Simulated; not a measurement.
# Polarisability and absorbance of two-dimensional ZnBr2 (model structure)

A sheet has no bulk dielectric constant, so the results for ZnBr2 (model structure) are given per area. The cell was made here by substitution or stacking, whether or not such a phase is known.

Calculated with an electronic-structure code; DFT, PBE, plane-wave PAW, default files, scalar-relativistic, independent-particle optical response without local fields.

This is a report of a sequence of runs, with most program output left out.

### Step 1. Set-up

The cell holds 3 atoms: 2 Br and 1 Zn. Cell: a = 4.068 Å, b = 4.068 Å, c = 29.665 Å, α = 90.0°, β = 90.0°, γ = 90.0°. All Cl replaced by Br in a single layer of ZnCl2. Vacuum lies along c. The height across the vacuum is the one that the program set for its solve, not the one typed.

As a file:

```cif
data_structure
_symmetry_space_group_name_H-M 'P 1'
_symmetry_Int_Tables_number 1
_cell_length_a 4.0677
_cell_length_b 4.0677
_cell_length_c 29.6652
_cell_angle_alpha 90.000
_cell_angle_beta 90.000
_cell_angle_gamma 90.000
_cell_volume 490.85
loop_
_atom_site_label
_atom_site_type_symbol
_atom_site_fract_x
_atom_site_fract_y
_atom_site_fract_z
_atom_site_occupancy
Br1 Br 0.50000 0.00000 0.36406 1
Br2 Br 0.00000 0.50000 0.26521 1
Zn3 Zn 0.00000 0.00000 0.31464 1
```

### Step 2. Relaxation

Spectra hang on bond lengths, so the cell is first brought to its minimum.

This step: DFT, PBE, plane-wave PAW, default files, scalar-relativistic, relaxation.

Contents of input.yaml:

```yaml
crystal:
  lattice:
    - [4.06773006, 0.0, 0.0]
    - [0.0, 4.06773006, 0.0]
    - [0.0, 0.0, 18.6675]
  atoms:
    - { symbol: Br, position: [0.5, 0.0, 0.57854864] }
    - { symbol: Br, position: [0.0, 0.5, 0.42145136] }
    - { symbol: Zn, position: [0.0, 0.0, 0.5] }
  periodic: [true, true, false]
kpoints:
  mp_grid: { grid: [6, 6, 1] }
scf:
  occupations: { method: fermi_dirac, width: 0.05 }
hamiltonian:
  xc: pbe
  pseudopotentials: { kind: paw }
output:
  forces: true
  stress: true
relax:
  f_tol: 0.02
  max_steps: 50
  cell: {}
```

Started as:

```
> dft run input.yaml --threads 4 --pin off --max-ram 8192MiB --backend cpu --events-out ev --progress --plain --runs-dir out
```

Run time: 4.9 s. Hardware: 4 threads of AMD EPYC 9R45, shared host; peak memory 0.69 GiB.

With the open boundary the program solves in a cell lengthened to 29.7 Å along the normal; volumes below are of that cell.

The steps of the relaxation:

| step | energy less that of the first step (eV) | largest force component (eV/Å) | volume (Å³) |
| --- | --- | --- | --- |
| 1 | 0.0000 | 0.2797 | 490.85 |
| 2 | -0.0312 | 0.0126 | 480.83 |
| 3 | -0.0440 | 0.0810 | 468.06 |
| 4 | -0.0509 | 0.0274 | 453.66 |
| 5 | -0.0511 | 0.0003 | 454.00 |
| 6* | -0.0495 | 0.0003 | 454.00 |

Relaxation steps marked * repeat the geometry before them on a plane-wave basis chosen anew for their cell, so energy and pressure can jump there.

Forces are held to the 8 operations that the run works with; a distortion that breaks them can't arise in this run.

```csv
cell as run,before,after,change
a (Å),4.068,3.912,-3.8 %
b (Å),4.068,3.912,-3.8 %
```

The atoms that moved most (Å, along periodic axes as changes of fractional coordinates times the final cell, across vacuum about the mean position):

| atom | dx | dy | dz | length |
| --- | --- | --- | --- | --- |
| Br1 | 0.000 | 0.000 | 0.015 | 0.015 |
| Br2 | 0.000 | 0.000 | -0.015 | 0.015 |

The relaxed structure:

```xyz
3
Lattice="3.9121 0.0000 0.0000 0.0000 3.9121 0.0000 0.0000 0.0000 29.6652" Properties=species:S:1:pos:R:3
Br    1.9560    0.0000   10.8152
Br    0.0000    1.9560    7.8523
Zn    0.0000    0.0000    9.3338
```

The relaxation ends with a largest force component of 2.9e-4 eV/Å.

### Step 3. Ground state and bands

First the ground state: is it a metal or has it a gap?

This step: DFT, PBE, plane-wave PAW, default files, scalar-relativistic, ground state.

The cell differs from the one that the last finished run ended in (c 29.665 → 17.960 Å).

Contents of input.yaml:

```yaml
crystal:
  lattice:
    - [3.9120663248, 0.0, 0.0]
    - [0.0, 3.9120663248, 0.0]
    - [0.0, 0.0, 17.96]
  atoms:
    - { symbol: Br, position: [0.5, 0.0, 0.5824850988] }
    - { symbol: Br, position: [0.0, 0.5, 0.4175149012] }
    - { symbol: Zn, position: [0.0, 0.0, 0.5] }
kpoints:
  mp_grid: { grid: [6, 6, 1] }
  band_path:
    path: [[0.5, 0.5, 0.0], [0.0, 0.0, 0.0], [0.0, 0.5, 0.0], [0.5, 0.5, 0.0]]
    npoints: 20
scf:
  occupations: { method: fermi_dirac, width: 0.05 }
  n_extra_bands: 7
hamiltonian:
  xc: pbe
  pseudopotentials: { kind: paw }
output:
  forces: true
  stress: true
  populations: true
  write_bands: true
  write_density: true
  write_potential: true
  elf: true
  volumetric_format: npy
```

The job ended after 1.5 s (4 threads; peak memory 0.59 GiB; 5.6 s of CPU time).

Numbers from this step:

* free energy: -8888.0942 eV
* Fermi energy: -2.336 eV
* gap by band count: 3.385 eV
* electrons: 26
* symmetry operations: 8
* gap on the k-mesh: 3.385 eV
* gap on the path: 3.385 eV
* least direct gap on the path: 3.436 eV

There is a gap, 3.39 eV on the path, so no carriers' term is needed.

The electronic bands at the labelled points (eV, zero at the Fermi level; v1 is the highest filled band, c1 the lowest empty one):

| point | v4 | v3 | v2 | v1 | c1 | c2 | c3 | c4 |
| --- | --- | --- | --- | --- | --- | --- | --- | --- |
| M | -3.22 | -3.22 | -3.22 | -2.77 | 3.28 | 4.25 | 4.25 | 6.88 |
| halfway | -3.49 | -2.82 | -2.52 | -2.21 | 3.27 | 4.97 | 5.21 | 5.84 |
| Γ | -2.97 | -2.46 | -1.80 | -1.80 | 1.64 | 3.38 | 4.88 | 4.96 |
| halfway | -2.79 | -2.69 | -2.31 | -1.76 | 2.31 | 4.64 | 5.06 | 5.46 |
| X | -2.88 | -2.62 | -2.59 | -1.75 | 2.42 | 5.28 | 5.83 | 6.58 |
| halfway | -3.71 | -2.96 | -2.74 | -2.37 | 3.28 | 4.85 | 5.02 | 6.51 |
| M | -3.22 | -3.22 | -3.22 | -2.77 | 3.28 | 4.25 | 4.25 | 6.88 |

Valence density in the ca plane at fractional y = 0.000, with atoms of Br and Zn within 0.2 Å of it. It is the smooth field of the valence electrons, not physical close to the nuclei.

Ten steps, logarithmic in the rise over the least value, from '0' (0 e/Å³) to '9' (29 e/Å³), each cell a mean:
```
00000000000000000001278410000000000000000000
00000000000000000000123211100000000000000000
00000000000000000000001223221000000000000000
00000000000000000000001232231000000000000000
00000000000000000000001231232000000000000000
00000000000000000000001233321000000000000000
00000000000000000000011122210000000000000000
00000000000000000000245311000000000000000000
00000000000000000001389510000000000000000000
```
Atoms in or near the plane, at fractional coordinates: Br at (0.58, 0.50), Zn at (0.50, 0.00).

ELF in the ca plane at fractional y = 0.000, with atoms of Br and Zn within 0.2 Å of it. It is the smooth field of the valence electrons, not physical close to the nuclei.

Ten even steps from '0' (0.00) to '9' (0.87), each cell a mean:
```
00000000000000000001100012210000000000000000
00000000000000000001111247764210000000000000
00000000000000000000112698998521000000000000
00000000000000000000015972399741000000000000
00000000000000000000026950189841000000000000
00000000000000000000014895699731000000000000
00000000000000000001112479987420000000000000
00000000000000000001110124542100000000000000
00000000000000000001100011000000000000000000
```
Atoms in or near the plane, at fractional coordinates: Br at (0.58, 0.50), Zn at (0.50, 0.00).

### Step 4. Spectrum

With the density converged, the vertical transitions are summed over the zone.

This step: DFT, PBE, plane-wave PAW, default files, scalar-relativistic, independent-particle optical response without local fields.

input.yaml, the sections that differ from step 3:

```yaml
kpoints:
  mp_grid: { grid: [6, 6, 1] }
scf:
  occupations: { method: fixed }
output:
  optics:
    e_range: [0, 15]
    de: 0.05
    sigma: 0.15
    nscf_kmesh: { grid: [14, 14, 1] }
    bands: { spectra_wanted_up_to: 15 }
# crystal, hamiltonian: as in step 3
```

Run time: 11 s. Hardware: 4 threads; peak memory 1.1 GiB; 43 s of CPU time.

This step gave:

```
static polarisability along x                         : 1.404 Å
onset (0.5 % absorbance, or the direct gap if higher) : 3.436 eV
strongest absorbance peak                             : 9.581 eV
peak absorbance                                       : 17.27 %
least direct gap on the mesh                          : 3.436 eV
bands summed                                          : 61
spectra valid up to                                   : 20.65 eV
program's estimate of the k-sum error in Im epsilon   : 0.05 %
electrons in the f-sum                                : 15.68
```

The absorbance of the free sheet, E ∥ x or y has structure finer than the step of the table below, so its rows give means over 0.5 eV, whole bins alone (the curve runs from 0 to 15 eV). Peaks (eV: height): 5.15: 10.4, 7.45: 11.3, 8.50: 12.6, 9.60: 17.2, 12.25: 8.19.

Table of absorbance of the free sheet, E ∥ x or y by photon energy; means over each step:

photon energy (eV), absorbance of the free sheet, E ∥ x or y (%) and a bar:
```
      2.5        0.0 
      3.0        0.0 
      3.5        0.8 ##
      4.0        1.5 ###
      4.5        1.5 ###
      5.0        7.0 ##############
      5.5        5.7 ###########
      6.0        4.0 ########
      6.5        6.5 #############
      7.0        8.0 ################
      7.5       10.5 #####################
      8.0        8.4 #################
      8.5       11.3 ######################
      9.0        9.6 ###################
      9.5       15.0 ##############################
     10.0       12.3 #########################
     10.5        9.7 ###################
     11.0        6.3 #############
     11.5        6.0 ############
     12.0        7.7 ###############
     12.5        6.3 #############
     13.0        4.8 ##########
     13.5        4.7 #########
     14.0        3.7 #######
     14.5        3.9 ########
```

The Im polarisability per area, E ∥ x or y has structure finer than the step of the table below, so its rows give means over 0.5 eV, whole bins alone (the curve runs from 0 to 15 eV). Peaks (eV: height): 5.15: 3.55, 7.45: 2.71, 8.50: 2.68, 9.60: 3.44.

Table of Im polarisability per area, E ∥ x or y by photon energy; means over each step:

```csv
photon energy (eV),"Im polarisability per area, E ∥ x or y (Å)"
2.5,0
3.0,0.00228
3.5,0.369
4.0,0.605
4.5,0.514
5.0,2.37
5.5,1.74
6.0,1.08
6.5,1.67
7.0,1.95
7.5,2.46
8.0,1.82
8.5,2.36
9.0,1.85
9.5,2.96
10.0,2.22
10.5,1.63
11.0,0.968
11.5,0.876
12.0,1.09
12.5,0.849
13.0,0.615
13.5,0.575
14.0,0.433
14.5,0.439
```

The Re polarisability per area, E ∥ x or y by photon energy:

| photon energy (eV) | Re polarisability per area, E ∥ x or y (Å) |
| --- | --- |
| 0.0 | 1.40 |
| 0.5 | 1.41 |
| 1.0 | 1.44 |
| 1.5 | 1.48 |
| 2.0 | 1.55 |
| 2.5 | 1.66 |
| 3.0 | 1.86 |
| 3.5 | 2.28 |
| 4.0 | 2.06 |
| 4.5 | 2.42 |
| 5.0 | 3.52 |
| 5.5 | 0.681 |
| 6.0 | 1.31 |
| 6.5 | 1.50 |
| 7.0 | 1.56 |
| 7.5 | 0.827 |
| 8.0 | 0.342 |
| 8.5 | 0.609 |
| 9.0 | 0.610 |
| 9.5 | 0.454 |
| 10.0 | -1.01 |
| 10.5 | -1.31 |
| 11.0 | -1.03 |
| 11.5 | -0.553 |
| 12.0 | -0.659 |
| 12.5 | -0.986 |
| 13.0 | -0.697 |
| 13.5 | -0.729 |
| 14.0 | -0.630 |
| 14.5 | -0.490 |
| 15.0 | -0.537 |

### Step 5. Static response with local fields

A static field by perturbation theory: the induced potential is included, and the Born charges come with it.

This step: DFT, PBE, plane-wave PAW, default files, scalar-relativistic, static field response by perturbation theory with local fields.

input.yaml, the sections that differ from step 4:

```yaml
crystal:
  lattice:
    - [3.9120663248, 0.0, 0.0]
    - [0.0, 3.9120663248, 0.0]
    - [0.0, 0.0, 17.96]
  atoms:
    - { symbol: Br, position: [0.5, 0.0, 0.5824850988] }
    - { symbol: Br, position: [0.0, 0.5, 0.4175149012] }
    - { symbol: Zn, position: [0.0, 0.0, 0.5] }
  periodic: [true, true, false]
dielectric: {}
# kpoints, scf, hamiltonian: as in step 4
# output: removed
```

The job ended after 14 s (4 threads; peak memory 1.3 GiB; 50 s of CPU time).

This step gave:

* static polarisability along x: 1.239 Å

Polarisability per area with local fields (Å):

```
1.24 0.00 0.00
0.00 1.24 0.00
0.00 0.00 0.34
```

Diagonal elements. Born, by row:

| atom | Z*xx (e) | Z*yy (e) | Z*zz (e) |
| --- | --- | --- | --- |
| Br1 | -1.77 | -0.487 | -0.221 |
| Br2 | -0.487 | -1.77 | -0.221 |
| Zn3 | 2.257 | 2.257 | 0.443 |

The principal values of the polarisability per area with local fields are 0.34, 1.24 and 1.24 Å.

### Step 6. Results

| Property | Result |
| --- | --- |
| gap on the path | 3.39 eV |
| least direct gap on the path | 3.44 eV |
| static polarisability along x | 1.40 Å |
| onset (0.5 % absorbance, or the direct gap if higher) | 3.44 eV |
| strongest absorbance peak | 9.58 eV |
| peak absorbance | 17.3 % |
| static polarisability along x (static response with local fields) | 1.24 Å |

What this shows: At this level (PBE, independent particles) the ZnBr2 sheet has a static in-plane polarisability of 1.40 Å (1.24 Å with local fields) and absorbs 0.0 % of green light at normal incidence. The gap is indirect (3.39 eV), so absorption without phonons can begin only at the direct gap of 3.44 eV. In the base run the highest peak of the absorbance is 17.3 % of normally incident light, at 9.58 eV (E ∥ x, up to 15 eV). With local fields and the functional's kernel the static response is 1.24 against 1.40 for independent particles (-12 %). In the base spectrum excitons and phonon-assisted transitions are missing, and so are local fields; PBE gaps are as a rule too small, which pulls the onset down and the polarisability up. In the base run ε includes the program's bounded estimate of what the bands above those summed add. In the base run the cell is 18.0 Å high, and the in-plane polarisability is (ε − 1) times that height over 4π; a run in another cell uses its own height.

[Logs are printed without paths, hosts, clocks, repeated set-up lines and the standing remarks that a program may print on its own settings, such as how far it seeks lower states.]

[Hosts, paths, dates, database ids (printed as entryN), source tags and the programs' standing remarks are cut or masked in the printed files.]
